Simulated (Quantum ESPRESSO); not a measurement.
# AlAs under uniaxial strain along [100]

How do the gap, the valleys and the masses of AlAs change under stress along [100]? The cell was relaxed beforehand at this level; its volume lies 3.6 % over that of the starting entry.

Method: DFT PBE, spin-orbit coupling, plane waves, PseudoDojo fully relativistic norm-conserving pseudopotentials, table fr-pbe-0.4-standard, in Quantum ESPRESSO 7.5.

### Step 1. The starting structure

It takes space group F-43m (No. 216, cubic). The conventional cell has a = 5.728 Å, b = 5.728 Å, c = 5.728 Å, α = 90.00°, β = 90.00°, γ = 90.00°. Nearest to Al lie 4 As at 2.48 Å. As has 4 Al at 2.48 Å nearest. Farther neighbours are not listed.

### Step 2. Ground state

The ground state of the cell from which the strained cells are made.

The input, scf.in:

```
&CONTROL
  calculation = 'scf'
  prefix      = 'x'
  outdir      = './tmp'
  pseudo_dir  = './pseudo'
  tprnfor     = .true.
  tstress     = .true.
/
&SYSTEM
  ibrav       = 0
  nat         = 2
  ntyp        = 2
  ecutwfc     = 84.0
  occupations = 'fixed'
  nbnd        = 22
  noncolin    = .true.
  lspinorb    = .true.
/
&ELECTRONS
  conv_thr         = 1.0d-12
  mixing_beta      = 0.7
  electron_maxstep = 100
/
ATOMIC_SPECIES
 Al     26.9815  Al.upf
 As     74.9216  As.upf
CELL_PARAMETERS angstrom
     0.000000000    2.864175690    2.864175690
     2.864175690    0.000000000    2.864175690
     2.864175690    2.864175690    0.000000000
ATOMIC_POSITIONS crystal
 Al     0.000000000   0.000000000   0.000000000
 As     0.750000000   0.750000000   0.750000000
K_POINTS automatic
 6 6 6 0 0 0
```

The run is started by

```bash
$ OMP_NUM_THREADS=1 mpirun -n 4 pw.x -nk 4 -in scf.in > scf.out
```

Output:

```text
Program PWSCF v.7.5

     This program is part of the open-source Quantum ESPRESSO suite
     for quantum simulation of materials; please cite
         "P. Giannozzi et al., J. Phys.:Condens. Matter 21 395502 (2009);
         "P. Giannozzi et al., J. Phys.:Condens. Matter 29 465901 (2017);
         "P. Giannozzi et al., J. Chem. Phys. 152 154105 (2020);
     in publications or presentations arising from this work. More details at

     Message from routine setup:
[...]
Total force =     0.000000     Total SCF correction =     0.000000

     Computing stress (Cartesian axis) and pressure

          total   stress  (Ry/bohr**3)                   (kbar)     P=        0.27
[...]
0.00000000   0.00000182   0.00000000            0.00        0.27        0.00
   0.00000000   0.00000000   0.00000182            0.00        0.00        0.27

     Writing all to output data dir ./tmp/x.save/ :
     XML data file, charge density, pseudopotentials, collected wavefunctions

   JOB DONE.
[key lines of the parts left out:]
!    total energy              =    -216.78918886 Ry
convergence has been achieved in  11 iterations
```

The job ended after 16 s (4 MPI ranks of Arm Neoverse V2, shared host; peak memory 0.16 GiB; 66 s of CPU time).

This step gave:

| Quantity | Value |
| --- | --- |
| free energy | -2949.5672 eV |
| energy per atom | -1474.7836 eV |
| volume per atom | 23.50 Å³ |
| pressure | 0.02700 GPa |
| gap on the ground-state mesh | 1.398 eV |

At this level the gap is 1.40 eV on the k-mesh of the self-consistent run, which can miss the band edges.

### Step 3. Cell, strain +0 %

The unstrained member of the series.

Changes to scf.in since step 2:

```diff
@@ -13,4 +13,5 @@
   ecutwfc     = 84.0
-  occupations = 'fixed'
-  nbnd        = 22
+  occupations = 'smearing'
+  smearing    = 'gaussian'
+  degauss     = 0.001
   noncolin    = .true.
@@ -19,3 +20,3 @@
 &ELECTRONS
-  conv_thr         = 1.0d-12
+  conv_thr         = 1.0d-10
   mixing_beta      = 0.7
@@ -27,5 +28,5 @@
 CELL_PARAMETERS angstrom
-     0.000000000    2.864175690    2.864175690
-     2.864175690    0.000000000    2.864175690
-     2.864175690    2.864175690    0.000000000
+     0.000000000    2.864462108    2.864557580
+     2.864175690    0.000000000    2.864557580
+     2.864175690    2.864462108    0.000000000
 ATOMIC_POSITIONS crystal
```

Output:

```text
[banner, memory and clock lines left out]
Program PWSCF v.7.5

     Message from routine setup:
     using ibrav=0 with symmetry is DISCOURAGED, use correct ibrav instead

     G-vector sticks info

     bravais-lattice index     =            0
     lattice parameter (alat)  =       7.6553  a.u.
     unit-cell volume          =     317.1954 (a.u.)^3
     number of atoms/cell      =            2
     number of atomic types    =            2
[...]
Total force =     0.000000     Total SCF correction =     0.000000

     Computing stress (Cartesian axis) and pressure

          total   stress  (Ry/bohr**3)                   (kbar)     P=        0.11
   0.00000102   0.00000000   0.00000000            0.15        0.00        0.00
   0.00000000   0.00000064  -0.00000000            0.00        0.09       -0.00
   0.00000000  -0.00000000   0.00000051            0.00       -0.00        0.08

     XML data file, charge density, pseudopotentials, collected wavefunctions
[key lines of the parts left out:]
!    total energy              =    -216.78918898 Ry
the Fermi energy is     6.4664 ev
convergence has been achieved in   9 iterations
```

Run time: 47 s. Hardware: 4 MPI ranks; peak memory 0.18 GiB.

The pressure is 0.01 GPa.

The run ends at a pressure of 0.01 GPa.

### Step 4. Band edges, strain +0 %

The curvature is taken from levels at small steps around each extremum, in 13 directions and at two step lengths.

The input, bands.in:

```
&CONTROL
  verbosity = 'high'
  calculation = 'bands'
  prefix      = 'x'
  outdir      = './tmp'
  pseudo_dir  = './pseudo'
/
&SYSTEM
  nbnd = 34
  ibrav       = 0
  nat         = 2
  ntyp        = 2
  ecutwfc     = 84.0
  occupations = 'smearing'
  smearing    = 'gaussian'
  degauss     = 0.001
  noncolin    = .true.
  lspinorb    = .true.
/
&ELECTRONS
  diago_full_acc = .true.
  diago_thr_init = 1.0d-9
  conv_thr         = 1.0d-10
  mixing_beta      = 0.7
  electron_maxstep = 100
/
ATOMIC_SPECIES
 Al     26.9815  Al.upf
 As     74.9216  As.upf
CELL_PARAMETERS angstrom
     0.000000000    2.864462108    2.864557580
     2.864175690    0.000000000    2.864557580
     2.864175690    2.864462108    0.000000000
ATOMIC_POSITIONS crystal
 Al     0.000000000   0.000000000   0.000000000
 As     0.750000000   0.750000000   0.750000000
K_POINTS crystal
 212
   0.000000000 -0.500000000 -0.500000000 1
   0.000000000 -0.481766091 -0.481766091 1
   0.018235732 -0.500000000 -0.481764268 1
   0.018236340 -0.481763660 -0.500000000 1
   0.012894610 -0.487106679 -0.474212070 1
  -0.012894610 -0.487106679 -0.500001289 1
   0.012895040 -0.474211640 -0.487106679 1
  -0.012895040 -0.500001719 -0.487106679 1
      [... 204 more points cut here ...]
```

The run is started by

```bash
$ OMP_NUM_THREADS=1 mpirun -n 4 pw.x -nk 4 -in bands.in > bands.out
```

Output:

```text
[banner, memory and clock lines left out]
Program PWSCF v.7.5

     Atomic positions and unit cell read from directory:
     ./tmp/x.save/

     Message from routine setup:
     using ibrav=0 with symmetry is DISCOURAGED, use correct ibrav instead

     G-vector sticks info

     bravais-lattice index     =            0
     lattice parameter (alat)  =       7.6553  a.u.
     unit-cell volume          =     317.1954 (a.u.)^3
     number of atoms/cell      =            2
     number of atomic types    =            2
     number of electrons       =        18.00
[...]
k =-0.6814-0.0000-0.0000 (  4120 PWs)   bands (ev):

[...]
18.9331  18.9331

          k =-0.7072 0.0258-0.0000 (  4134 PWs)   bands (ev):

[...]
19.2053  19.2083

          k =-0.7072 0.0000 0.0258 (  4134 PWs)   bands (ev):

[...]
19.2054  19.2081

     [... levels at further points cut ...]
          k = 0.0112-0.0112-0.0112 (  4111 PWs)   bands (ev):

[...]
6.2121   6.2121   7.9186   7.9186  10.3316  10.3316  10.3635  10.3635
    10.3658  10.3662  14.8311  14.8311  15.0707  15.0715  15.0730  15.0738
    17.4318  17.4319

     XML data file, pseudopotentials, collected wavefunctions
```

It took 3.2 min on 4 MPI ranks; peak memory 0.09 GiB.

Principal masses from central differences at 0.008 and 0.03 1/Å; none where several bands meet, where no mass tensor could be fitted or where the gap at the point is too small for a parabola; 0.04 and 0.08 1/Å away from Γ, extrapolated to zero step, since the plane-wave count jumps with k; further search points (duplicates, points on the flank of a listed extremum, points without a mass tensor) are left out. Band extrema:

```
      band          point  k1    k2    k3  valleys in the zone  degeneracy  E - E_VBM (eV)  direct gap there (eV)  m1 (m_e)  m2 (m_e)  m3 (m_e)  DOS mass of one valley (m_e)  conductivity mass (m_e)  non-parabolicity (1/eV)
conduction  (0,-0.5,-0.5)   0  -0.5  -0.5                    3           2           1.398                  3.528     0.243     0.243     0.896                         0.375                    0.321                        -
   valence              Γ   0     0     0                    1           4               0                  1.671         -         -         -                             -                        -                        -
```

The gap is 1.398 eV.

### Step 5. Cell, strain -0.5 %

The strain along the axis is imposed. The two axes across it are adjusted in a few runs until their stresses vanish, with the ions relaxed where symmetry leaves them free; the last run is shown.

The cell differs from the one that the last finished run ended in (α 60.0 → 60.2°; other edges change by under 0.2 %).

Changes to scf.in since step 3:

```diff
@@ -28,5 +28,5 @@
 CELL_PARAMETERS angstrom
-     0.000000000    2.864462108    2.864557580
-     2.864175690    0.000000000    2.864557580
-     2.864175690    2.864462108    0.000000000
+     0.000000000    2.869158610    2.869512449
+     2.849854812    0.000000000    2.869512449
+     2.849854812    2.869158610    0.000000000
 ATOMIC_POSITIONS crystal
```

The run is started by

```bash
$ OMP_NUM_THREADS=1 mpirun -n 4 pw.x -nk 4 -in scf.in > scf.out
```

Output:

```text
[banner, memory and clock lines left out]
Program PWSCF v.7.5

     Message from routine setup:
     using ibrav=0 with symmetry is DISCOURAGED, use correct ibrav instead

     G-vector sticks info

     bravais-lattice index     =            0
     lattice parameter (alat)  =       7.6682  a.u.
     unit-cell volume          =     316.6737 (a.u.)^3
     number of atoms/cell      =            2
     number of atomic types    =            2
[...]
Total force =     0.000000     Total SCF correction =     0.000000

     Computing stress (Cartesian axis) and pressure

          total   stress  (Ry/bohr**3)                   (kbar)     P=        1.21
   0.00002511  -0.00000000   0.00000000            3.69       -0.00        0.00
   0.00000000   0.00000002   0.00000000            0.00        0.00        0.00
  -0.00000000  -0.00000000  -0.00000046           -0.00       -0.00       -0.07

     XML data file, charge density, pseudopotentials, collected wavefunctions
[key lines of the parts left out:]
!    total energy              =    -216.78916814 Ry
the Fermi energy is     6.5116 ev
convergence has been achieved in   9 iterations
```

Elapsed: 46 s, on 4 MPI ranks; peak memory 0.18 GiB; 3.1 min of CPU time.

With a free strain of +0.17 % and +0.19 %, built into this cell, the stress on the free axes is gone.

### Step 6. Band edges, strain -0.5 %

The input, bands.in:

```
&CONTROL
  verbosity = 'high'
  calculation = 'bands'
  prefix      = 'x'
  outdir      = './tmp'
  pseudo_dir  = './pseudo'
/
&SYSTEM
  nbnd = 34
  ibrav       = 0
  nat         = 2
  ntyp        = 2
  ecutwfc     = 84.0
  occupations = 'smearing'
  smearing    = 'gaussian'
  degauss     = 0.001
  noncolin    = .true.
  lspinorb    = .true.
/
&ELECTRONS
  diago_full_acc = .true.
  diago_thr_init = 1.0d-9
  conv_thr         = 1.0d-10
  mixing_beta      = 0.7
  electron_maxstep = 100
/
ATOMIC_SPECIES
 Al     26.9815  Al.upf
 As     74.9216  As.upf
CELL_PARAMETERS angstrom
     0.000000000    2.869158610    2.869512449
     2.849854812    0.000000000    2.869512449
     2.849854812    2.869158610    0.000000000
ATOMIC_POSITIONS crystal
 Al     0.000000000   0.000000000   0.000000000
 As     0.750000000   0.750000000   0.750000000
K_POINTS crystal
 212
   0.000000000  0.500000000  0.500000000 1
   0.000000000  0.518142739  0.518142739 1
   0.018265631  0.500000000  0.518265631 1
   0.018267884  0.518267884  0.500000000 1
   0.012915752  0.512828854  0.525744605 1
  -0.012915752  0.512828854  0.499913102 1
   0.012917344  0.525746198  0.512828854 1
  -0.012917344  0.499911510  0.512828854 1
      [... 204 more points cut here ...]
```

The run is started by

```bash
$ OMP_NUM_THREADS=1 mpirun -n 4 pw.x -nk 4 -in bands.in > bands.out
```

Output:

```text
[banner, memory and clock lines left out]
Program PWSCF v.7.5

     Atomic positions and unit cell read from directory:
     ./tmp/x.save/

     Message from routine setup:
     using ibrav=0 with symmetry is DISCOURAGED, use correct ibrav instead

     G-vector sticks info

     bravais-lattice index     =            0
     lattice parameter (alat)  =       7.6682  a.u.
     unit-cell volume          =     316.6737 (a.u.)^3
     number of atoms/cell      =            2
     number of atomic types    =            2
     number of electrons       =        18.00
[...]
k = 0.7378-0.0000 0.0000 (  4140 PWs)   bands (ev):

[...]
18.9377  18.9377

          k = 0.7119 0.0258-0.0000 (  4124 PWs)   bands (ev):

[...]
19.2262  19.2295

          k = 0.7119-0.0000 0.0258 (  4124 PWs)   bands (ev):

[...]
19.2252  19.2285

     [... levels at further points cut ...]
          k = 0.0112-0.0112-0.0112 (  4095 PWs)   bands (ev):

[...]
6.2344   6.2349   7.9484   7.9484  10.3505  10.3519  10.3816  10.3828
    10.3896  10.3899  14.8574  14.8574  15.0325  15.0333  15.1525  15.1534
    17.4129  17.4143

     XML data file, pseudopotentials, collected wavefunctions
```

It took 3.2 min on 4 MPI ranks; peak memory 0.1 GiB.

Principal masses from central differences at 0.008 and 0.03 1/Å; none where several bands meet, where no mass tensor could be fitted or where the gap at the point is too small for a parabola; 0.04 and 0.08 1/Å away from Γ, extrapolated to zero step, since the plane-wave count jumps with k; further search points (duplicates, points on the flank of a listed extremum, points without a mass tensor) are left out; none for the valence maximum, since another band lies close below it and the curvature changes within a few kT or between the two step lengths. Band extrema:

```
      band        point   k1   k2   k3  valleys in the zone  degeneracy  E - E_VBM (eV)  direct gap there (eV)  m1 (m_e)  m2 (m_e)  m3 (m_e)  DOS mass of one valley (m_e)  conductivity mass (m_e)  non-parabolicity (1/eV)
conduction  (0,0.5,0.5)    0  0.5  0.5                    1           2           1.363                  3.538     0.245     0.245     0.902                         0.379                    0.324                        -
conduction  (0.5,0,0.5)  0.5    0  0.5                    2           2           1.394                  3.525     0.241     0.242      0.89                         0.373                    0.319                        -
   valence            Γ    0    0    0                    1           2               0                  1.671         -         -         -                             -                        -                        -
```

The gap is 1.363 eV, -35 meV against the first member of the series.

### Step 7. Cell, strain +0.5 %

The cell differs from the one that the last finished run ended in (a 4.058 → 4.045 Å, b 4.044 → 4.058 Å, c 4.044 → 4.058 Å, α 60.2 → 59.8°, β 59.9 → 60.1°, γ 59.9 → 60.1°).

Changes to scf.in since step 5:

```diff
@@ -28,5 +28,5 @@
 CELL_PARAMETERS angstrom
-     0.000000000    2.869158610    2.869512449
-     2.849854812    0.000000000    2.869512449
-     2.849854812    2.869158610    0.000000000
+     0.000000000    2.860347829    2.859760563
+     2.878496568    0.000000000    2.859760563
+     2.878496568    2.860347829    0.000000000
 ATOMIC_POSITIONS crystal
```

The run is started by

```bash
$ OMP_NUM_THREADS=1 mpirun -n 4 pw.x -nk 4 -in scf.in > scf.out
```

Output:

```text
[banner, memory and clock lines left out]
Program PWSCF v.7.5

     Message from routine setup:
     using ibrav=0 with symmetry is DISCOURAGED, use correct ibrav instead

     G-vector sticks info

     bravais-lattice index     =            0
     lattice parameter (alat)  =       7.6434  a.u.
     unit-cell volume          =     317.7904 (a.u.)^3
     number of atoms/cell      =            2
     number of atomic types    =            2
[...]
Total force =     0.000000     Total SCF correction =     0.000000

     Computing stress (Cartesian axis) and pressure

          total   stress  (Ry/bohr**3)                   (kbar)     P=       -1.16
  -0.00002427  -0.00000000   0.00000000           -3.57       -0.00        0.00
   0.00000000  -0.00000005  -0.00000000            0.00       -0.01       -0.00
  -0.00000000  -0.00000000   0.00000070           -0.00       -0.00        0.10

     XML data file, charge density, pseudopotentials, collected wavefunctions
[key lines of the parts left out:]
!    total energy              =    -216.78917067 Ry
the Fermi energy is     6.4466 ev
convergence has been achieved in   9 iterations
```

It took 47 s on 4 MPI ranks; peak memory 0.18 GiB; 3.1 min of CPU time.

With a free strain of -0.13 % and -0.15 %, built into this cell, the stress on the free axes is gone.

### Step 8. Band edges, strain +0.5 %

The input, bands.in:

```
&CONTROL
  verbosity = 'high'
  calculation = 'bands'
  prefix      = 'x'
  outdir      = './tmp'
  pseudo_dir  = './pseudo'
/
&SYSTEM
  nbnd = 34
  ibrav       = 0
  nat         = 2
  ntyp        = 2
  ecutwfc     = 84.0
  occupations = 'smearing'
  smearing    = 'gaussian'
  degauss     = 0.001
  noncolin    = .true.
  lspinorb    = .true.
/
&ELECTRONS
  diago_full_acc = .true.
  diago_thr_init = 1.0d-9
  conv_thr         = 1.0d-10
  mixing_beta      = 0.7
  electron_maxstep = 100
/
ATOMIC_SPECIES
 Al     26.9815  Al.upf
 As     74.9216  As.upf
CELL_PARAMETERS angstrom
     0.000000000    2.860347829    2.859760563
     2.878496568    0.000000000    2.859760563
     2.878496568    2.860347829    0.000000000
ATOMIC_POSITIONS crystal
 Al     0.000000000   0.000000000   0.000000000
 As     0.750000000   0.750000000   0.750000000
K_POINTS crystal
 212
   0.000000000  0.500000000  0.500000000 1
   0.000000000  0.518325078  0.518325078 1
   0.018209540  0.500000000  0.518209540 1
   0.018205801  0.518205801  0.500000000 1
   0.012876089  0.512957787  0.525833876 1
  -0.012876089  0.512957787  0.500081698 1
   0.012873445  0.525831233  0.512957787 1
  -0.012873445  0.500084342  0.512957787 1
      [... 204 more points cut here ...]
```

The run is started by

```bash
$ OMP_NUM_THREADS=1 mpirun -n 4 pw.x -nk 4 -in bands.in > bands.out
```

Output:

```text
[banner, memory and clock lines left out]
Program PWSCF v.7.5

     Atomic positions and unit cell read from directory:
     ./tmp/x.save/

     Message from routine setup:
     using ibrav=0 with symmetry is DISCOURAGED, use correct ibrav instead

     G-vector sticks info

     bravais-lattice index     =            0
     lattice parameter (alat)  =       7.6434  a.u.
     unit-cell volume          =     317.7904 (a.u.)^3
     number of atoms/cell      =            2
     number of atomic types    =            2
     number of electrons       =        18.00
[...]
k = 0.7283 0.0000-0.0000 (  4132 PWs)   bands (ev):

[...]
18.9251  18.9252

          k = 0.7026 0.0257 0.0000 (  4140 PWs)   bands (ev):

[...]
19.1628  19.1672

          k = 0.7026 0.0000 0.0257 (  4140 PWs)   bands (ev):

[...]
19.1618  19.1660

     [... levels at further points cut ...]
          k = 0.0111-0.0111-0.0111 (  4127 PWs)   bands (ev):

[...]
6.1959   6.1961   7.8840   7.8840  10.3072  10.3083  10.3376  10.3379
    10.3461  10.3470  14.8011  14.8011  14.9904  14.9913  15.1052  15.1060
    17.3302  17.3312

     XML data file, pseudopotentials, collected wavefunctions
```

The job ended after 3.1 min (4 MPI ranks; peak memory 0.1 GiB; 12 min of CPU time).

Principal masses from central differences at 0.008 and 0.03 1/Å; none where several bands meet, where no mass tensor could be fitted or where the gap at the point is too small for a parabola; 0.04 and 0.08 1/Å away from Γ, extrapolated to zero step, since the plane-wave count jumps with k; none for the valence maximum, since another band lies close below it and the curvature changes within a few kT or between the two step lengths. Band extrema:

```
      band        point   k1   k2   k3  valleys in the zone  degeneracy  E - E_VBM (eV)  direct gap there (eV)  m1 (m_e)  m2 (m_e)  m3 (m_e)  DOS mass of one valley (m_e)  conductivity mass (m_e)  non-parabolicity (1/eV)
conduction  (0,0.5,0.5)    0  0.5  0.5                    1           2           1.411                  3.519     0.241     0.241     0.891                         0.373                    0.318                        -
conduction  (0.5,0,0.5)  0.5    0  0.5                    1           2           1.381                  3.531     0.244     0.245     0.902                         0.378                    0.323                        -
conduction  (0.5,0.5,0)  0.5  0.5    0                    1           2           1.381                  3.531     0.244     0.245     0.903                         0.378                    0.323                        -
   valence            Γ    0    0    0                    1           2               0                  1.645         -         -         -                             -                        -                        -
```

The gap is 1.381 eV, -17 meV against the first member of the series.

[end of part 1 of 3]

[Launcher and loader lines and one remark on files are left out of these logs.]

[Logs are printed without paths, hosts, clocks, repeated set-up lines and the standing remarks that a program may print on its own settings, such as how far it seeks lower states.]

[Hosts, paths, dates, database ids (printed as entryN), source tags and the programs' standing remarks are cut or masked in the printed files.]
